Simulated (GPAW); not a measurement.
# KI: plasmons and their dispersion

What would EELS show for KI at finite q?

Method: DFT, LDA, plane-wave PAW (GPAW data sets), scalar-relativistic, RPA, finite momentum transfer, in GPAW 26.7.0.

This is a report of a sequence of runs, with most program output left out.

**1. The starting structure**

It takes space group Fm-3m (No. 225, cubic). Conventional cell: a = 7.066 Å, b = 7.066 Å, c = 7.066 Å, α = 90.00°, β = 90.00°, γ = 90.00°. Nearest to I lie 6 K at 3.53 Å. Nearest to K lie 6 I at 3.53 Å. Farther neighbours and most contacts between anions are not listed.

**2. Ground state**

First the ground state: is it a metal or has it a gap?

This step: DFT, LDA, plane-wave PAW (GPAW data sets), scalar-relativistic, ground state (GPAW 26.7.0).

File gs.py:

```python
from ase import Atoms
from ase.dft.bandgap import bandgap
from gpaw import GPAW, PW, FermiDirac

atoms = Atoms(['I', 'K'],
              cell=[[0.000000000000, 3.532775000000, 3.532775000000],
                    [3.532775000000, 0.000000000000, 3.532775000000],
                    [3.532775000000, 3.532775000000, 0.000000000000]],
              scaled_positions=[[0.500000000000, 0.500000000000, 0.500000000000],
                                [0.000000000000, 0.000000000000, 0.000000000000]],
              pbc=[True, True, True])
atoms.calc = GPAW(mode=PW(400), xc='LDA', kpts={'size': (6, 6, 6), 'gamma': True},
                  occupations=FermiDirac(0.05), maxiter=150, txt='gs.txt')
print('energy (eV)', atoms.get_potential_energy())
print('Fermi level (eV)', atoms.calc.get_fermi_level())
print('valence electrons', atoms.calc.get_number_of_electrons())
print('gap (eV)', bandgap(atoms.calc, output=None)[0])
print('direct gap (eV)', bandgap(atoms.calc, direct=True, output=None)[0])
atoms.calc.write('gs.gpw')
```

Launch:

```bash
$ OMP_NUM_THREADS=1 python gs.py
```

It took 5.2 s on 1 thread of Arm Neoverse V1, shared host; peak memory 0.14 GiB.

Read-outs, printed or worked out from the files:

```
energy                 : -6.279 eV
Fermi energy           : 1.872 eV
gap on the k-mesh      : 3.615 eV
direct gap on the mesh : 3.615 eV
electrons              : 16
```

There is a gap, 3.62 eV on this mesh (points off the mesh can give less).

**3. Bands for the response**

At the fixed density, many empty bands are solved on the mesh of the response, since the spectrum sums over them.

This step: DFT, LDA, plane-wave PAW (GPAW data sets), scalar-relativistic, bands at fixed density (GPAW 26.7.0).

File nscf.py:

```python
from ase.dft.bandgap import bandgap
from gpaw import GPAW, FermiDirac

calc = GPAW('gs.gpw').fixed_density(kpts={'size': (10, 10, 10), 'gamma': True}, nbands=56, convergence={'bands': 50},
                                    occupations=FermiDirac(0.001), txt='nscf.txt')
print('gap (eV)', bandgap(calc, output=None)[0])
print('direct gap (eV)', bandgap(calc, direct=True, output=None)[0])
print('top band over the Fermi level (eV)', min(calc.get_eigenvalues(kpt=k)[49] for k in range(len(calc.get_ibz_k_points()))) - calc.get_fermi_level())
calc.write('full.gpw', mode='all')
```

Launch:

```bash
$ OMP_NUM_THREADS=1 python nscf.py
```

It took 1.7 min on 1 thread; peak memory 0.22 GiB.

**4. Loss at finite momentum**

The inverse dielectric function at finite momentum is what electrons and inelastic X-rays measure.

This step: DFT, LDA, plane-wave PAW (GPAW data sets), scalar-relativistic, RPA, finite momentum transfer (GPAW 26.7.0).

File eels.py:

```python
import numpy as np
from gpaw.response.df import DielectricFunction

df = DielectricFunction('full.gpw', frequencies={'type': 'nonlinear', 'domega0': 0.03, 'omega2': 8},
                        ecut=80,
                        eta=0.2,
                        nbands=50,
                        txt='df.txt')
for i, q_c in enumerate([[0.0000000000, 0.0000000000, 0.1000000000], [0.0000000000, 0.0000000000, 0.2000000000], [0.0000000000, 0.0000000000, 0.3000000000], [0.0000000000, 0.0000000000, 0.5000000000], [0.0000000000, 0.0000000000, 0.8000000000], [0.0000000000, 0.0000000000, 1.0000000000]]):
    df.get_eels_spectrum(xc='RPA', q_c=np.array(q_c), filename=f'eels_{i}.csv')
```

Launch:

```bash
$ OMP_NUM_THREADS=1 python eels.py
```

Run time: 2.5 min. Hardware: 1 thread; peak memory 0.73 GiB.

Read-outs, printed or worked out from the files:

```
centre of weight of the strongest loss peak in the window : 11.17 eV
```

The loss function −Im 1/ε(q,E) has structure finer than the step of the table below, so its rows give means over 1 eV, whole bins alone (the curve runs from 0 to 29.5 eV). Peaks (eV: height): q = 0.15 Å⁻¹ 11.5: 1.55, 14.8: 0.861, 21.0: 0.748, 23.4: 0.754; q = 0.31 Å⁻¹ 11.3: 1.43, 14.9: 0.885, 19.4: 0.707, 23.4: 0.734; q = 0.46 Å⁻¹ 11.3: 1.22, 14.8: 0.837, 19.4: 0.728, 23.4: 0.699; q = 0.77 Å⁻¹ 11.2: 0.801, 14.6: 0.690, 17.4: 0.774, 19.3: 0.760; q = 1.23 Å⁻¹ 11.5: 0.446, 19.2: 0.669, 20.8: 0.757, 23.4: 0.625.

The momentum lies along (0.58, 0.58, -0.58); shown as far as the bands summed reach, 29 eV. Table of loss function −Im 1/ε(q,E) by energy loss; means over each step:

| energy loss (eV) | q = 0.15 Å⁻¹ | q = 0.31 Å⁻¹ | q = 0.46 Å⁻¹ | q = 0.77 Å⁻¹ | q = 1.23 Å⁻¹ |
| --- | --- | --- | --- | --- | --- |
| 1 | 0.00190 | 0.00175 | 0.00156 | 0.00116 | 7.0e-4 |
| 2 | 0.00428 | 0.00390 | 0.00342 | 0.00249 | 0.00151 |
| 3 | 0.00884 | 0.00748 | 0.00622 | 0.00430 | 0.00260 |
| 4 | 0.0352 | 0.0258 | 0.0153 | 0.00778 | 0.00532 |
| 5 | 0.0725 | 0.0654 | 0.0540 | 0.0230 | 0.0126 |
| 6 | 0.173 | 0.152 | 0.124 | 0.0773 | 0.0429 |
| 7 | 0.272 | 0.258 | 0.234 | 0.160 | 0.0891 |
| 8 | 0.302 | 0.286 | 0.263 | 0.206 | 0.122 |
| 9 | 0.348 | 0.343 | 0.333 | 0.285 | 0.155 |
| 10 | 0.720 | 0.686 | 0.627 | 0.461 | 0.211 |
| 11 | 1.19 | 1.14 | 1.03 | 0.716 | 0.328 |
| 12 | 0.763 | 0.678 | 0.581 | 0.400 | 0.237 |
| 13 | 0.422 | 0.437 | 0.439 | 0.381 | 0.192 |
| 14 | 0.594 | 0.570 | 0.547 | 0.492 | 0.285 |
| 15 | 0.777 | 0.772 | 0.745 | 0.615 | 0.350 |
| 16 | 0.599 | 0.615 | 0.637 | 0.631 | 0.414 |
| 17 | 0.608 | 0.636 | 0.676 | 0.724 | 0.527 |
| 18 | 0.576 | 0.601 | 0.634 | 0.665 | 0.499 |
| 19 | 0.586 | 0.619 | 0.653 | 0.701 | 0.594 |
| 20 | 0.608 | 0.616 | 0.629 | 0.657 | 0.576 |
| 21 | 0.667 | 0.650 | 0.631 | 0.644 | 0.684 |
| 22 | 0.425 | 0.436 | 0.455 | 0.485 | 0.489 |
| 23 | 0.555 | 0.541 | 0.524 | 0.524 | 0.601 |
| 24 | 0.542 | 0.525 | 0.512 | 0.513 | 0.549 |
| 25 | 0.513 | 0.503 | 0.495 | 0.495 | 0.544 |
| 26 | 0.526 | 0.511 | 0.494 | 0.465 | 0.456 |
| 27 | 0.389 | 0.389 | 0.386 | 0.377 | 0.395 |
| 28 | 0.348 | 0.349 | 0.351 | 0.355 | 0.387 |

**5. Outcome**

```yaml
centre_of_weight_of_the_strongest_loss_peak_in_the_window: 11.2 eV
```

What this shows: At q = 0.15 Å⁻¹ the loss function has distinct maxima near 11.4 eV, 14.8 eV, 20.9 eV and 23.4 eV. Loss at finite momentum: the centre of weight of the main loss peak, taken over the points above half height, moves from 11.2 eV at q = 0.15 Å⁻¹ to 11.1 eV at 0.46 Å⁻¹. Heights and fine structure depend on the k-mesh and the broadening typed. Spin-orbit coupling is left out although heavy atoms are present. The window ends at 29 eV, and stronger loss can lie above it. Excitons are missing, and the LDA gap sets the onset of loss too low as a rule. Besides steps told in other documents, this task had 1 step that the program refused or didn't finish; those not told in a step above aren't shown.

[Machine, clock and banner lines and Python warnings are left out of the logs.]

[Logs are printed without paths, hosts, clocks, repeated set-up lines and the standing remarks that a program may print on its own settings, such as how far it seeks lower states.]

[Hosts, paths, dates, database ids (printed as entryN), source tags and the programs' standing remarks are cut or masked in the printed files.]
